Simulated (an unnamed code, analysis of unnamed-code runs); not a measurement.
# Charge state +1 of V_O in Al2O3 (R-3c), part 2 of 2

Aim: the structure, spin and electronic states of V_O in Al2O3 (R-3c) with charge +1. The model is a cell of 80 host atoms with 1 O taken out.

unnamed code; plane-wave PAW DFT, PBE; relaxation and single points of a defect supercell at fixed charge in a uniform background.

So far: Starting point; Relaxing the atoms, PBE.

## Step 3: Single point

Level of this step: plane-wave PAW DFT, PBE; single point of a charged defect supercell on the structure relaxed with PBE; PAW set soft_1 (unnamed code).

This run also reports how far each state near the gap is spread, and the spin density at the nuclei.

qp1_M1.point/input.yaml reads:

```yaml
crystal:
  checkpoint: "../qp1_M1.relax_smeared.run"
  host: checkpoint
total_charge: 1
basis:
  ecutwfc: 420
  xc_grid: 2
hamiltonian:
  xc: pbe
  pseudopotentials: { kind: paw, paw: { folder: soft_1 } }
kpoints:
  mp_grid: { grid: [1, 1, 1] }
magnetization:
  spin_polarized: true
  initial_magnetization: 1
  spin_locking: { lock_magnetization: hard }
scf:
  occupations: { method: fermi_dirac, width: 0.01 }
  max_iter: 60
output:
  forces: true
  eigenvalues: true
  charged_corrections:
    epsilon: [3.29, 3.29, 3.26]
    static_epsilon: [9.66, 9.66, 11.75]
    defect_position: [0.625, 0.278075, 0.471925]
  eigenstates: { localisation: true }
  populations: true
  efg: {}
checkpoint:
  read: "../qp1_M1.relax_smeared.run"
  write: "../qp1_M1.point.run"
  compress: false
  write_wavefunctions: false
  write_every: 100000
```

Launch:

```console
$ dft run input.yaml --threads 4 --pin off --max-ram 11304MiB --backend cpu --events-out ev --progress --plain --runs-dir out
```

Numbers of over 12 decimals in the logs are rounded to 6 here.

Log:

```text
[...]
Warning: at least one further symmetry operation maps every atom of the structure, as the run holds it, onto an atom to within 3.30e-5 (fractional), and is not used: no operation is sought that the atoms, as the run holds them, miss by more than 2.00e-5, [...]
crystal.checkpoint: the structure is that of <dir>, a `relax` run, at its step 5: its result, under pbe at a charge of 1 e; 79 atoms read, 0 with a starting moment; crystal.structure_sha256 for this input is
[...]
Crystal: 79 atoms, lattice volume = 700.532 Å³
Basis set: ecut = 420 eV, 13721 PW (Γ), exchange–correlation on 144×144×144 points (8 copies of the dense FFT grid, shifted against one another)
Bands: 268, of which v1, the nominal top of the filled ones, is band 189 counted from 1 (188 counted from 0)
Symmetry: 1 space group operations
[...]
k-points: 1
[...]
Starting moments: Σ|m| = 1 μB on 79 of 79 sites; this step starts from the density that it was given
[...]
SCF iter   1: F=—  HF=-43995.471493 eV  |F-HF|=—  |Δ(HF+E_count)|=         —  Δρ=3.37e-7 (↑2.92e-7 ↓3.37e-7)  dr2=2.38e-9  dr2_m=3.87e-11  M=1.000 μB ∫|m|=1.043 μB  β_m=0.30  ethr=2.00e-12  ⟨swp⟩=5.0  Hψ=1271  notcnv=0
[...]
SCF iter   2: F=-43995.471493 eV  HF=-43995.471493 eV  |F-HF|=5.46e-10  |Δ(HF+E_count)|=  2.84e-10  Δρ=2.14e-7 (↑1.73e-7 ↓2.14e-7)  dr2=9.98e-10  dr2_m=2.56e-11  M=1.000 μB ∫|m|=1.043 μB  ethr=1.00e-12  ⟨swp⟩=2.0  Hψ=795  notcnv=0
SCF 1 converged in 2 iterations: F = -43995.471493 eV  dr2 = 9.98e-10
[...]
SCF converged after 2 iterations
Magnetization: 1.0000 μB (189.0000 up, 188.0000 down)
Absolute magnetization: 1.0460 μB (∫|ρ↑−ρ↓|, with the PAW one-centre terms)
[...]
Per-site moments (μB) at R_I (Å): [(0.000441281, 0.766083), (0.018989, 0.764594), (0.00027978, 0.770631), [... 76 left out ...]
Free energy (F): -43995.471493 eV
[...]
Internal energy: -43995.471493 eV  (E = F + TS)
E sigma→0 (E₀):  -43995.471493 eV
Fermi energy:    10.299421 (↑ 11.460473, ↓ 9.120449) eV
[...]
--- Forces (eV/Å), atoms counted from 1 ---
  atom   1  Al    -0.00009482     0.00016269     0.00009826
  atom   2  Al    -0.00039562     0.00138294     0.00055782
  [... 13 atoms left out ...]
  atom  16  O     -0.00031633     0.00054792    -0.00019884
  [... 1 atom left out ...]
  atom  18  O      0.00062735     0.00010880     0.00069582
  [... 22 atoms left out ...]
  atom  41  Al    -0.00098961    -0.00068199    -0.00110567
  [... 3 atoms left out ...]
  atom  45  O     -0.00016088    -0.00014914     0.00027483
  [... 6 atoms left out ...]
  atom  52  Al     0.00057744    -0.00046810    -0.00063242
  atom  53  Al     0.00052577     0.00072296     0.00032041
  [... 2 atoms left out ...]
  atom  56  O     -0.00000108     0.00003265    -0.00015955
  atom  57  O      0.00038570    -0.00057500     0.00068994
  [... 21 atoms left out ...]
  atom  79  O     -0.00029832     0.00004478    -0.00003441
  max |Σ_I F_I| component: 1.78e-5 eV/Å
--- PAW observables at the nuclei: V_zz in 10²¹ V/m², potentials from the cell's mean, atoms counted from 1 ---
  [... 2 lines on atoms farther from the defect left out ...]
  atom   2  Al V_zz =    +2.220725   η = 0.2810   by run symmetry: allowed
            electrostatic potential = -1230.631732 V   contact ρ = 10124.167133 e/Å³   contact ρ_s (e/Å³): all electrons +0.974092, valence +0.992683
  [... 26 lines on atoms farther from the defect left out ...]
  atom  16  O  V_zz =    -4.429993   η = 0.3368   by run symmetry: allowed
[...]
atom  18  O  V_zz =    -4.919279   η = 0.6760   by run symmetry: allowed
[...]
atom  41  Al V_zz =    +2.222302   η = 0.2806   by run symmetry: allowed
[...]
atom  45  O  V_zz =    -3.780937   η = 0.6187   by run symmetry: allowed
[...]
atom  52  Al V_zz =    +1.581444   η = 0.2601   by run symmetry: allowed
[...]
atom  53  Al V_zz =    +1.581823   η = 0.2604   by run symmetry: allowed
[...]
atom  56  O  V_zz =    -3.780545   η = 0.6189   by run symmetry: allowed
[...]
atom  57  O  V_zz =    -4.920128   η = 0.6757   by run symmetry: allowed
[...]
atom  79  O  V_zz =    -4.431043   η = 0.3367   by run symmetry: allowed
[...]
F Makov-Payne    = n/a  (the rows are of the electrons' constant alone; dft place-levels tells what screens the charge)
[...]
--- Band table (eV) ---
[...]
--- Löwdin populations: 79 sites ---
  site symbol       q [e]    m [muB]
     0     Al      1.7141     0.0028
     1     Al      1.8258     0.2087
  [... 13 atoms left out ...]
    15      O      6.7748     0.0274
  [... 1 atom left out ...]
    17      O      6.7743     0.0273
  [... 22 atoms left out ...]
    40     Al      1.8256     0.2084
  [... 3 atoms left out ...]
    44      O      6.7844     0.0143
  [... 6 atoms left out ...]
    51     Al      1.7638     0.1052
    52     Al      1.7637     0.1051
  [... 2 atoms left out ...]
    55      O      6.7844     0.0143
    56      O      6.7743     0.0273
  [... 21 atoms left out ...]
    78      O      6.7748     0.0274
  spilling = 0.007627 (of n_electrons = 377.000000)
```

The job ended after 13 s (4 threads of Arm Neoverse V2, shared host; peak memory 1.3 GiB).

From eigenstates.tsv, first k-point; energies on the run's zero. The participation number counts the atoms that a state is spread over, of 79; bands count from 0.

| spin | band | energy (eV) | occupation | participation | largest share on | share |
| --- | --- | --- | --- | --- | --- | --- |
| down | 182 | 6.992 | 1.00 | 29.5 | O28 | 0.07 |
| down | 183 | 7.003 | 1.00 | 25.4 | O78 | 0.09 |
| down | 184 | 7.009 | 1.00 | 24.1 | O36 | 0.09 |
| down | 185 | 7.155 | 1.00 | 44.7 | O10 | 0.03 |
| down | 186 | 7.157 | 1.00 | 46.4 | O36 | 0.04 |
| down | 187 | 7.197 | 1.00 | 45.1 | O19 | 0.04 |
| down | 188 | 11.044 | 0.00 | 12.0 | Al2 | 0.17 |
| down | 189 | 13.496 | 0.00 | 75.7 | Al2 | 0.02 |
| down | 190 | 14.679 | 0.00 | 10.6 | Al2 | 0.19 |
| down | 191 | 15.065 | 0.00 | 15.0 | Al52 | 0.12 |
| down | 192 | 15.324 | 0.00 | 33.9 | O45 | 0.06 |
| up | 183 | 6.998 | 1.00 | 24.3 | O66 | 0.09 |
| up | 184 | 7.005 | 1.00 | 24.4 | O36 | 0.09 |
| up | 185 | 7.150 | 1.00 | 44.2 | O10 | 0.03 |
| up | 186 | 7.152 | 1.00 | 45.6 | O36 | 0.04 |
| up | 187 | 7.193 | 1.00 | 44.6 | O19 | 0.04 |
| up | 188 | 9.555 | 1.00 | 10.5 | Al2 | 0.18 |
| up | 189 | 13.366 | 0.00 | 78.3 | O39 | 0.01 |
| up | 190 | 13.914 | 0.00 | 8.0 | Al2 | 0.23 |
| up | 191 | 14.451 | 0.00 | 12.3 | Al52 | 0.14 |
| up | 192 | 14.958 | 0.00 | 20.7 | Al52 | 0.10 |
| up | 193 | 15.671 | 0.00 | 61.9 | O19 | 0.03 |

Under PBE at the zone centre alone, the highest filled state is spin up, spread over 10 of 79 atoms, and the lowest empty one, 1.49 eV above it, is spin down, spread over 12 of 79 atoms.

Valence electrons by atom (Löwdin), nearest atoms first, with the excess over far atoms of the same element, which can also hold differences between inequivalent host sites (the log counts sites from 0):

| atom | distance from the centre (Å) | electrons | excess |
| --- | --- | --- | --- |
| Al41 | 2.00 | 1.826 | 0.108 |
| Al2 | 2.00 | 1.826 | 0.108 |
| Al53 | 2.09 | 1.764 | 0.046 |
| Al52 | 2.09 | 1.764 | 0.046 |
| O79 | 2.48 | 6.775 | -0.010 |
| O16 | 2.48 | 6.775 | -0.010 |
| O57 | 2.61 | 6.774 | -0.011 |
| O18 | 2.62 | 6.774 | -0.011 |

The atoms' spheres hold 0.26 of the 1 μB, none over 0.03 μB.

Contact couplings A = (2/3) μ0 ge μB gN μN ρs / (2S h), for each element's most abundant magnetic isotope:

| atom | isotope | distance from the centre (Å) | contact spin density (e/Å³) | A (MHz) |
| --- | --- | --- | --- | --- |
| Al2 | 27Al | 2.00 | 0.974 | 168.3 |
| Al41 | 27Al | 2.00 | 0.972 | 167.9 |
| Al52 | 27Al | 2.09 | 0.257 | 44.4 |
| Al53 | 27Al | 2.09 | 0.257 | 44.4 |
| O18 | 17O | 2.62 | 0.362 | -32.5 |
| O57 | 17O | 2.61 | 0.361 | -32.5 |
| O16 | 17O | 2.48 | 0.336 | -30.2 |
| O79 | 17O | 2.48 | 0.336 | -30.2 |
| Al70 | 27Al | 4.21 | 0.132 | 22.8 |
| Al32 | 27Al | 4.22 | 0.132 | 22.8 |

From the caveats of place-levels on the PBE run of this state at the zone centre alone, each cut to its opening words:

- charge +1 (1 μB): its only k-point is the zone centre, where a defect's energies can be off by tenths of an eV or more
- charge +1 (1 μB): flagged: stability check not made

## Step 4: What came out

| Item | Value |
| --- | --- |
| charge | +1 |
| total moment | 1.00 μB, locked in the input |
| energy gained in the first finished relaxation of this state as set up | 2.24 eV, from the randomly displaced start |
| largest displacement from the ideal sites | 0.12 Å |
| atoms nearest to the centre | Al 2.00, Al 2.00, Al 2.09, Al 2.09, O 2.48, O 2.48 Å |
| correction by place-levels, image charge and alignment (PBE) | 0.09 eV |
| highest filled state at the first k-point | spin up, spread over 10 of 79 atoms |
| lowest empty state at the first k-point | 1.49 eV above it, spin down, spread over 12 of 79 atoms |
| largest contact hyperfine coupling | 168 MHz (27Al, Al2) |

In words: At charge +1 the cell relaxes by 2.24 eV from its start (a figure that depends in part on that start) in its first finished relaxation; after the last one (PBE) atoms stand up to 0.12 Å from the ideal sites; at the first k-point the highest filled state is spread over 10 of 79 atoms and the lowest empty one lies 1.49 eV above it. place-levels (PBE) holds charge +1 at 1 μB, and puts (+2/+1) at 2.24 eV and (+1/0) at 2.73 eV above the valence top, with a gap of 5.85 eV. The energy fell by 2.240 eV from the randomly displaced start; against the sites as typed, Al41 ends farthest off, by 0.12 Å, once the mean shift is taken out. Against a neutral run at the same places, place-levels reads the difference in charge as narrow (1.15 Å where it is widest against the cell, wide from 1.37 Å); the carrier so read can be that of either run. Keep in mind: sampling at the zone centre alone can move energies of charged and open-shell states by tenths of an eV or more in cells of this size; PBE makes the gap too small and tends to spread out bound carriers.

[Logs are printed without paths, hosts, clocks, repeated set-up lines and the standing remarks that a program may print on its own settings, such as how far it seeks lower states.]

[Hosts, paths, dates, database ids (printed as entryN), source tags and the programs' standing remarks are cut or masked in the printed files.]

[A defect's name tells the site on which it was built; relaxed atoms can leave that site.]

[For some hosts the program warned that the k-mesh of the response run may be too coarse for force constants and the static dielectric constant; such warnings are not shown here.]
